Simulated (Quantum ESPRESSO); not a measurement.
# MgB2 (P6/mmm): functionals and potentials for phonons, part 3 of 4

How much do the vibrations of MgB2 (P6/mmm) move from one level of theory to another?

Quantum ESPRESSO 7.5; DFT LDA, scalar-relativistic, plane waves, PseudoDojo norm-conserving pseudopotentials.

So far. Step 6 (Zone-centre analysis): The rule moves no optical mode by more than 0.3 cm⁻¹. Step 9 (Zone-centre response, PBE, PseudoDojo NC): The acoustic modes at Γ come out as far as 67.2 cm⁻¹ from zero, where they should vanish, a sizeable error of basis and grid.

**10. Zone-centre analysis, PBE, PseudoDojo NC**

Level of this step: DFT PBE, scalar-relativistic, plane waves, PseudoDojo norm-conserving pseudopotentials (Quantum ESPRESSO).

Input file dynmat.in:

```
 &input
    fildyn='g.dyn',
    asr='crystal',
    fileig='dynmat.eig',
 /
```

Command:

```
dynmat.x -in dynmat.in > dynmat.out
```

Output:

```text
[banners, grids, parts of the stress and lines that vanish by symmetry left out]
[banner, memory and clock lines left out]
Program DYNMAT v.7.5

     Reading Dynamical Matrix from file g.dyn
     ...Force constants read
     ...epsilon and Z* not read (not found on file)
     Acoustic Sum Rule: || Z*(ASR) - Z*(orig)|| =    0.000000E+00
     Acoustic Sum Rule: ||dyn(ASR) - dyn(orig)||=    1.913277E-02
     A direction for q was not specified:TO-LO splitting will be absent

     Polarizability (A^3 units)
     multiply by 1.000000 for Clausius-Mossotti correction
         0.000000    0.000000    0.000000
         0.000000    0.000000    0.000000
         0.000000    0.000000    0.000000

     IR activities are in (D/A)^2/amu units

# mode   [cm-1]    [THz]      IR
    1     -0.00   -0.0000    0.0000
    2     -0.00   -0.0000    0.0000
[...]
8    571.66   17.1379    0.0000
    9    685.82   20.5603    0.0000

[end of the log left out, with the tail of the file of modes that dynmat.x writes under the same name]
```

The job ended after 0.74 s (1 thread of Intel Xeon at 2.70GHz, shared host).

This step gave:

- lowest optical zone-centre mode: 340.6 cm⁻¹

Unit eigenvectors of the mass-weighted matrix after the sum rule; no LO-TO term. Modes at Γ, with each element's share of the kinetic energy:

```
mode  frequency (cm⁻¹)  symmetry  Mg %  B %
   1               0.0  acoustic    53   47
   2               0.0  acoustic    53   47
   3               0.0  acoustic    53   47
   4             340.6       E1u    47   53
   5             340.6       E1u    47   53
   6             409.0       A2u    47   53
   7             571.7       E2g     0  100
   8             571.7       E2g     0  100
   9             685.8       B1g     0  100
```

With PBE and PseudoDojo NC the highest optical mode lies at 686 cm⁻¹, -3.0 % from the first level, in a cell 4.5 % larger.

**11. Check by a frozen phonon, PBE, PseudoDojo NC**

The atoms are moved along one mode, by 0.015 Å at most in any Cartesian component, and the restoring forces give its frequency without the response code: a check of the response kernel of this functional.

Input file frozen.in:

```
 &control
    calculation='scf',
    prefix='x',
    outdir='./tmp',
    pseudo_dir='./pseudo',
    tprnfor=.true.,
 /
 &system
    ibrav=4,
    celldm(1)=5.80682602,
    celldm(3)=1.14942018,
    nat=3,
    ntyp=2,
    ecutwfc=84.0,
    occupations='smearing',
    smearing='mv',
    degauss=0.02,
 /
 &electrons
    conv_thr=1.0d-11,
    mixing_beta=0.7,
    electron_maxstep=100,
 /
ATOMIC_SPECIES
 Mg     24.3050  Mg.upf
 B      10.8100  B.upf
ATOMIC_POSITIONS crystal
 Mg     0.000000000   0.000000000   0.000000000
 B      0.333333333   0.666666667   0.504246904
 B      0.666666667   0.333333333   0.495753096
K_POINTS automatic
 15 15 10 0 0 0
```

Command:

```
OMP_NUM_THREADS=1 mpirun -n 4 pw.x -nk 4 -in frozen.in > frozen.out
```

Output:

```text
[banner, memory and clock lines left out]
Program PWSCF v.7.5

     G-vector sticks info

     bravais-lattice index     =            4
     lattice parameter (alat)  =       5.8068  a.u.
     unit-cell volume          =     194.9063 (a.u.)^3
     number of atoms/cell      =            3
     number of atomic types    =            2
     number of electrons       =        16.00
     number of Kohn-Sham states=           12
     kinetic-energy cutoff     =      84.0000  Ry
     charge density cutoff     =     336.0000  Ry
     scf convergence threshold =      1.0E-11
     mixing beta               =       0.7000
     number of iterations used =            8  plain     mixing
     Exchange-correlation= PBE
                           (   1   4   3   4   0   0   0)

     celldm(1)=   5.806826  celldm(2)=   0.000000  celldm(3)=   1.149420
     celldm(4)=   0.000000  celldm(5)=   0.000000  celldm(6)=   0.000000

     crystal axes: (cart. coord. in units of alat)
               a(1) = (   1.000000   0.000000   0.000000 )
               a(2) = (  -0.500000   0.866025   0.000000 )
               a(3) = (   0.000000   0.000000   1.149420 )

     reciprocal axes: (cart. coord. in units 2 pi/alat)
               b(1) = (  1.000000  0.577350 -0.000000 )
               b(2) = (  0.000000  1.154701  0.000000 )
               b(3) = (  0.000000 -0.000000  0.870004 )

     PseudoPot. # 1 for Mg read from file:
     ./pseudo/Mg.upf
     Pseudo is Norm-conserving, Zval = 10.0
     Using radial grid of 1510 points,  4 beta functions with:
                l(1) =   0
                l(2) =   0
                l(3) =   1
                l(4) =   1

     PseudoPot. # 2 for B  read from file:
     ./pseudo/B.upf
     Pseudo is Norm-conserving + core correction, Zval =  3.0
     Using radial grid of 1534 points,  4 beta functions with:
                l(1) =   0
                l(2) =   0
                l(3) =   1
                l(4) =   1

     atomic species   valence    mass     pseudopotential
     Mg               10.00    24.30500     Mg( 1.00)
     B                 3.00    10.81000     B ( 1.00)

     12 Sym. Ops., with inversion, found

   Cartesian axes

     site n.     atom                  positions (alat units)
         1        Mg     tau(   1) = (   0.0000000   0.0000000   0.0000000  )
         2        B      tau(   2) = (  -0.0000000   0.5773503   0.5795916  )
         3        B      tau(   3) = (   0.5000000   0.2886751   0.5698286  )

     number of k points=   238  Marzari-Vanderbilt smearing, width (Ry)=  0.0200

     Number of k-points >= 100: set verbosity='high' to print them.

     Dense  grid:    20259 G-vectors     FFT dimensions: (  36,  36,  40)

     Initial potential from superposition of free atoms

     starting charge      15.9987, renormalised to      16.0000
     Starting wfcs are   13 randomized atomic wfcs

     per-process dynamical memory:    45.9 Mb

     Self-consistent Calculation

     iteration #  1     ecut=    84.00 Ry     beta= 0.70
     Davidson diagonalization with overlap
     ethr =  1.00E-02,  avg # of iterations =  4.3

     total energy              =    -130.48648623 Ry
     estimated scf accuracy    <       0.32109797 Ry

     iteration #  2     ecut=    84.00 Ry     beta= 0.70
     Davidson diagonalization with overlap
     ethr =  2.01E-03,  avg # of iterations =  2.6

     total energy              =    -130.57267332 Ry
     estimated scf accuracy    <       0.05610709 Ry

     iteration #  3     ecut=    84.00 Ry     beta= 0.70
     Davidson diagonalization with overlap
     ethr =  3.51E-04,  avg # of iterations =  2.3

     total energy              =    -130.58324953 Ry
     estimated scf accuracy    <       0.00033170 Ry

     iteration #  4     ecut=    84.00 Ry     beta= 0.70
     Davidson diagonalization with overlap
     ethr =  2.07E-06,  avg # of iterations =  7.5

     total energy              =    -130.58333449 Ry
     estimated scf accuracy    <       0.00001174 Ry

     iteration #  5     ecut=    84.00 Ry     beta= 0.70
     Davidson diagonalization with overlap
     ethr =  7.34E-08,  avg # of iterations =  2.1

     total energy              =    -130.58333694 Ry
     estimated scf accuracy    <       0.00000023 Ry

     iteration #  6     ecut=    84.00 Ry     beta= 0.70
     Davidson diagonalization with overlap
     ethr =  1.44E-09,  avg # of iterations =  2.5

     total energy              =    -130.58333701 Ry
     estimated scf accuracy    <          8.4E-09 Ry

     iteration #  7     ecut=    84.00 Ry     beta= 0.70
     Davidson diagonalization with overlap
     ethr =  5.26E-11,  avg # of iterations =  3.2

     total energy              =    -130.58333701 Ry
     estimated scf accuracy    <          5.8E-10 Ry

     iteration #  8     ecut=    84.00 Ry     beta= 0.70
     Davidson diagonalization with overlap
     ethr =  3.63E-12,  avg # of iterations =  2.2

     total energy              =    -130.58333701 Ry
     estimated scf accuracy    <          1.6E-11 Ry

     iteration #  9     ecut=    84.00 Ry     beta= 0.70
     Davidson diagonalization with overlap
     ethr =  1.02E-13,  avg # of iterations =  2.8

     End of self-consistent calculation

     Number of k-points >= 100: set verbosity='high' to print the bands.

     the Fermi energy is     9.2025 ev

!    total energy              =    -130.58333701 Ry
     estimated scf accuracy    <          2.7E-13 Ry
     smearing contrib. (-TS)   =       0.00011022 Ry
     internal energy E=F+TS    =    -130.58344723 Ry

     The total energy is F=E-TS. E is the sum of the following terms:
     one-electron contribution =     -76.38181511 Ry
     hartree contribution      =      40.63167252 Ry
     xc contribution           =     -20.84879714 Ry
     ewald contribution        =     -73.98450750 Ry

     convergence has been achieved in   9 iterations

     Forces acting on atoms (cartesian axes, Ry/au):

     atom    1 type  1   force =     0.00000000    0.00000000    0.00000000
     atom    2 type  2   force =     0.00000000    0.00000000   -0.01090450
     atom    3 type  2   force =     0.00000000    0.00000000    0.01090450

     Total force =     0.015421     Total SCF correction =     0.000000

     XML data file, charge density, pseudopotentials, collected wavefunctions
```

It took 24 s on 4 MPI ranks.

Numbers from this step:

| Quantity | Value |
| --- | --- |
| frequency from the forces | 685.7 cm⁻¹ |
| frequency from linear response | 685.8 cm⁻¹ |

The forces give 685.7 cm⁻¹ against 685.8 cm⁻¹ from linear response after the sum rule.

**12. A frozen mode, PBE, PseudoDojo NC**

The atoms are moved along one mode, by 0.015 Å at most in any Cartesian component, and the restoring forces give its frequency without the response code: a check of the response kernel of this functional.

Edit frozen.in of step 11 so:

```diff
@@ -27,5 +27,5 @@
 ATOMIC_POSITIONS crystal
- Mg     0.000000000   0.000000000   0.000000000
- B      0.333333333   0.666666667   0.504246904
- B      0.666666667   0.333333333   0.495753096
+ Mg     0.005482776   0.002281001   0.000000000
+ B      0.327169705   0.664102366   0.500000000
+ B      0.660503039   0.330769033   0.500000000
 K_POINTS automatic
```

Output:

```text
[banners, grids, parts of the stress and lines that vanish by symmetry left out]
[banner, memory and clock lines left out]
Program PWSCF v.7.5

[...]
kinetic-energy cutoff     =      84.0000  Ry
     charge density cutoff     =     336.0000  Ry
     scf convergence threshold =      1.0E-11
[...]
Exchange-correlation= PBE
                           (   1   4   3   4   0   0   0)
[...]
2 Sym. Ops. (no inversion) found
[...]
number of k points=   678  Marzari-Vanderbilt smearing, width (Ry)=  0.0200
[...]
End of self-consistent calculation
[...]
the Fermi energy is     9.2028 ev
!    total energy              =    -130.58347825 Ry
[...]
convergence has been achieved in   9 iterations
[...]
atom    1 type  1   force =    -0.00523306   -0.00238080    0.00000000
     atom    2 type  2   force =     0.00255692    0.00113843    0.00000000
     atom    3 type  2   force =     0.00267614    0.00124236    0.00000000
     Total force =     0.007042     Total SCF correction =     0.000000

     XML data file, charge density, pseudopotentials, collected wavefunctions
```

It took 67 s on 4 MPI ranks; 4.5 min of CPU time.

Numbers from this step:

```yaml
frequency_from_the_forces: 335.9 cm⁻¹
frequency_from_linear_response: 340.6 cm⁻¹
```

The forces give 335.9 cm⁻¹ against 340.6 cm⁻¹ from linear response after the sum rule and 335.4 cm⁻¹ before it; forces and raw response share the error of the grid, so this doesn't settle which value is nearer the converged one.

**13. Relaxing the cell and atoms, PBEsol, PseudoDojo NC**

The potential files change with the level, under the same file names as before.

This step: DFT PBEsol, scalar-relativistic, plane waves, PseudoDojo norm-conserving pseudopotentials (Quantum ESPRESSO 7.5).

Input file relax.in:

```
 &control
    calculation='vc-relax',
    prefix='x',
    outdir='./tmp',
    pseudo_dir='./pseudo',
    tprnfor=.true.,
    tstress=.true.,
    forc_conv_thr=2.0d-05,
    etot_conv_thr=1.0d-07,
    nstep=40,
 /
 &system
    ibrav=4,
    celldm(1)=5.7362607,
    celldm(3)=1.14077609,
    nat=3,
    ntyp=2,
    ecutwfc=101,
    occupations='smearing',
    smearing='mv',
    degauss=0.02,
 /
 &electrons
    conv_thr=1.0d-11,
    mixing_beta=0.7,
    electron_maxstep=100,
 /
 &ions
 /
 &cell
    press_conv_thr=0.2,
 /
ATOMIC_SPECIES
 Mg     24.3050  Mg.upf
 B      10.8100  B.upf
ATOMIC_POSITIONS crystal
 Mg     0.000000000   0.000000000   0.000000000
 B      0.333333333   0.666666667   0.500000000
 B      0.666666667   0.333333333   0.500000000
K_POINTS automatic
 15 15 10 0 0 0
```

Command:

```
OMP_NUM_THREADS=1 mpirun -n 4 pw.x -nk 4 -in relax.in > relax.out
```

Output:

```text
[banners, grids, parts of the stress and lines that vanish by symmetry left out]
[banner, memory and clock lines left out]
Program PWSCF v.7.5

[...]
kinetic-energy cutoff     =     101.0000  Ry
     charge density cutoff     =     404.0000  Ry
     scf convergence threshold =      1.0E-11
[...]
energy convergence thresh.=      1.0E-07
     force convergence thresh. =      2.0E-05
     press convergence thresh. =      2.0E-01
     Exchange-correlation= PBESOL
                           (   1   4  10   8   0   0   0)
[...]
24 Sym. Ops., with inversion, found
[...]
number of k points=   162  Marzari-Vanderbilt smearing, width (Ry)=  0.0200
[...]
End of self-consistent calculation
[...]
the Fermi energy is     9.6442 ev
!    total energy              =    -130.38522959 Ry
[...]
c_bands:  1 eigenvalues not converged
     c_bands:  1 eigenvalues not converged
     c_bands:  1 eigenvalues not converged
     c_bands:  1 eigenvalues not converged
     c_bands:  1 eigenvalues not converged
     c_bands:  1 eigenvalues not converged
     c_bands:  1 eigenvalues not converged
     c_bands:  1 eigenvalues not converged
[...]
End of self-consistent calculation
[...]
the Fermi energy is     9.2897 ev
!    total energy              =    -130.38622501 Ry
[...]
convergence has been achieved in  10 iterations
[...]
atom    1 type  1   force =     0.00000000   -0.00000000    0.00000000
     atom    2 type  2   force =    -0.00000000   -0.00000000    0.00000000
     atom    3 type  2   force =     0.00000000    0.00000000   -0.00000000
     Total force =     0.000000     Total SCF correction =     0.000000
[...]
total   stress  (Ry/bohr**3)                   (kbar)     P=       -0.01
[...]
XML data file, charge density, pseudopotentials, collected wavefunctions
```

It took 2 min on 4 MPI ranks.

The steps of the relaxation:

```
step  energy less that of the first step (eV)  largest force (eV/Å)  pressure (GPa)  volume (Å³)
   1                                   0.0000                0.0000            5.07        27.63
   2                                  -0.0128                0.0000            0.71        28.35
   3                                  -0.0133                0.0000            0.07        28.48
   4                                  -0.0135                0.0000           -0.07        28.52
   5                                  -0.0135                0.0000           -0.03        28.52
   6                                  -0.0135                0.0000            0.00        28.52
   7                                  -0.0135                0.0000            0.00        28.52
```

```
conventional cell, symmetrised  before  after  change
                         a (Å)   3.035  3.065  +1.0 %
                         b (Å)   3.035  3.065  +1.0 %
                         c (Å)   3.463  3.506  +1.3 %
              volume (Å³/atom)    9.21   9.51  +3.2 %
```

The relaxed structure:

```xyz
3
Lattice="3.0646 0.0000 0.0000 -1.5323 2.6540 0.0000 0.0000 0.0000 3.5062" Properties=species:S:1:pos:R:3 pbc="T T T"
Mg    0.0000    0.0000    0.0000
B     0.0000    1.7694    1.7531
B     1.5323    0.8847    1.7531
```

Numbers from this step:

- volume per atom: 9.506 Å³
- pressure: -0.001 GPa

The volume changes by +3.2 % from the cell with which this run began.

**14. Self-consistent run for the response, PBEsol, PseudoDojo NC**

Input file scf.in:

```
 &control
    calculation='scf',
    prefix='x',
    outdir='./tmp',
    pseudo_dir='./pseudo',
    tprnfor=.true.,
    tstress=.true.,
 /
 &system
    ibrav=4,
    celldm(1)=5.79130077,
    celldm(3)=1.14408506,
    nat=3,
    ntyp=2,
    ecutwfc=84.0,
    occupations='smearing',
    smearing='mv',
    degauss=0.02,
 /
 &electrons
    conv_thr=1.0d-12,
    mixing_beta=0.7,
    electron_maxstep=100,
 /
ATOMIC_SPECIES
 Mg     24.3050  Mg.upf
 B      10.8100  B.upf
ATOMIC_POSITIONS crystal
 Mg     0.000000000   0.000000000   0.000000000
 B      0.333333333   0.666666667   0.500000000
 B      0.666666667   0.333333333   0.500000000
K_POINTS automatic
 15 15 10 0 0 0
```

Command:

```
OMP_NUM_THREADS=1 mpirun -n 4 pw.x -nk 4 -in scf.in > scf.out
```

Output:

```text
[banners, grids, parts of the stress and lines that vanish by symmetry left out]
[banner, memory and clock lines left out]
Program PWSCF v.7.5

[...]
kinetic-energy cutoff     =      84.0000  Ry
     charge density cutoff     =     336.0000  Ry
     scf convergence threshold =      1.0E-12
[...]
Exchange-correlation= PBESOL
                           (   1   4  10   8   0   0   0)
[...]
24 Sym. Ops., with inversion, found
[...]
number of k points=   162  Marzari-Vanderbilt smearing, width (Ry)=  0.0200
[...]
End of self-consistent calculation
[...]
the Fermi energy is     9.2898 ev
!    total energy              =    -130.38617918 Ry
[...]
convergence has been achieved in   9 iterations
[...]
atom    1 type  1   force =     0.00000000    0.00000000    0.00000000
     atom    2 type  2   force =     0.00000000   -0.00000000    0.00000000
     atom    3 type  2   force =     0.00000000    0.00000000   -0.00000000
     Total force =     0.000000     Total SCF correction =     0.000000
[...]
total   stress  (Ry/bohr**3)                   (kbar)     P=       -0.14
[...]
XML data file, charge density, pseudopotentials, collected wavefunctions
```

The job ended after 17 s (4 MPI ranks).

This step gave:

```
pressure : -0.01433 GPa
```

**15. Linear response at Γ, PBEsol, PseudoDojo NC**

It starts from a fresh copy of the ground state of step 14.

Input file ph.in:

```
phonons
 &inputph
    prefix='x',
    outdir='./tmp',
    fildyn='g.dyn',
    tr2_ph=1.0d-18,
    alpha_mix(1)=0.4,
    nmix_ph=8,
 /
0.000000000000 0.000000000000 0.000000000000
```

Command:

```
OMP_NUM_THREADS=1 mpirun -n 4 ph.x -nk 4 -in ph.in > ph.out
```

Output:

```text
[banners, grids, parts of the stress and lines that vanish by symmetry left out]
[banner, memory and clock lines left out]
Program PHONON v.7.5

[...]
Exchange-correlation= PBESOL
                           (   1   4  10   8   0   0   0)
[...]
kinetic-energy cut-off    =      84.0000  Ry
     charge density cut-off    =     336.0000  Ry
     convergence threshold     =      1.0E-18
[...]
Exchange-correlation= PBESOL
                           (   1   4  10   8   0   0   0)
[...]
q = (   0.0000000   0.0000000   0.0000000 )
     25 Sym.Ops. (with q -> -q+G )
     G cutoff =  285.4511  (  20031 G-vectors)     FFT grid: ( 36, 36, 40)
     number of k points=   162  Marzari-Vanderbilt smearing, width (Ry)=  0.0200
[...]
Mode symmetry, D_6h(6/mmm) point group:
[...]
Representation #   1 mode #   1
[...]
End of self-consistent calculation
     Convergence has been achieved
     Representation #   2 modes #   2   3
[...]
Convergence has been achieved
     Representation #   6 modes #   8   9
[...]
End of self-consistent calculation
     Convergence has been achieved
[...]
q = (    0.000000000   0.000000000   0.000000000 )
[...]
freq (    1) =       0.737103 [THz] =      24.587107 [cm-1]
     freq (    2) =       0.737103 [THz] =      24.587107 [cm-1]
     freq (    3) =       0.995658 [THz] =      33.211593 [cm-1]
     freq (    4) =      10.164650 [THz] =     339.056218 [cm-1]
     freq (    5) =      10.164650 [THz] =     339.056218 [cm-1]
     freq (    6) =      12.281657 [THz] =     409.671986 [cm-1]
     freq (    7) =      18.125408 [THz] =     604.598516 [cm-1]
     freq (    8) =      18.125408 [THz] =     604.598516 [cm-1]
     freq (    9) =      20.645109 [THz] =     688.646695 [cm-1]
[...]
Mode symmetry, D_6h(6/mmm) point group:
     freq (   1-   2) =         24.6  [cm-1]   --> E_1u            I
     freq (   3-   3) =         33.2  [cm-1]   --> A_2u            I
     freq (   4-   5) =        339.1  [cm-1]   --> E_1u            I
     freq (   6-   6) =        409.7  [cm-1]   --> A_2u            I
     freq (   7-   8) =        604.6  [cm-1]   --> E_2g            R
     freq (   9-   9) =        688.6  [cm-1]   --> B_1g
```

Wall time 4.1 min (4 MPI ranks); 16 min of CPU time.

This step gave:

| Property | Result |
| --- | --- |
| largest acoustic frequency at the zone centre before the sum rule | 33.21 cm⁻¹ |
| highest optical zone-centre mode (no LO-TO term) | 688.6 cm⁻¹ |
| lowest optical zone-centre mode | 339.1 cm⁻¹ |

The acoustic modes at Γ come out as far as 33.2 cm⁻¹ from zero, where they should vanish, a sizeable error of basis and grid or of the response kernel of this functional.

(Continued in part 4 of 4.)

[Host names and launcher messages were left out of these logs when they were recorded.]

[Logs are printed without paths, hosts, clocks, repeated set-up lines and the standing remarks that a program may print on its own settings, such as how far it seeks lower states.]

[Hosts, paths, dates, database ids (printed as entryN), source tags and the programs' standing remarks are cut or masked in the printed files.]
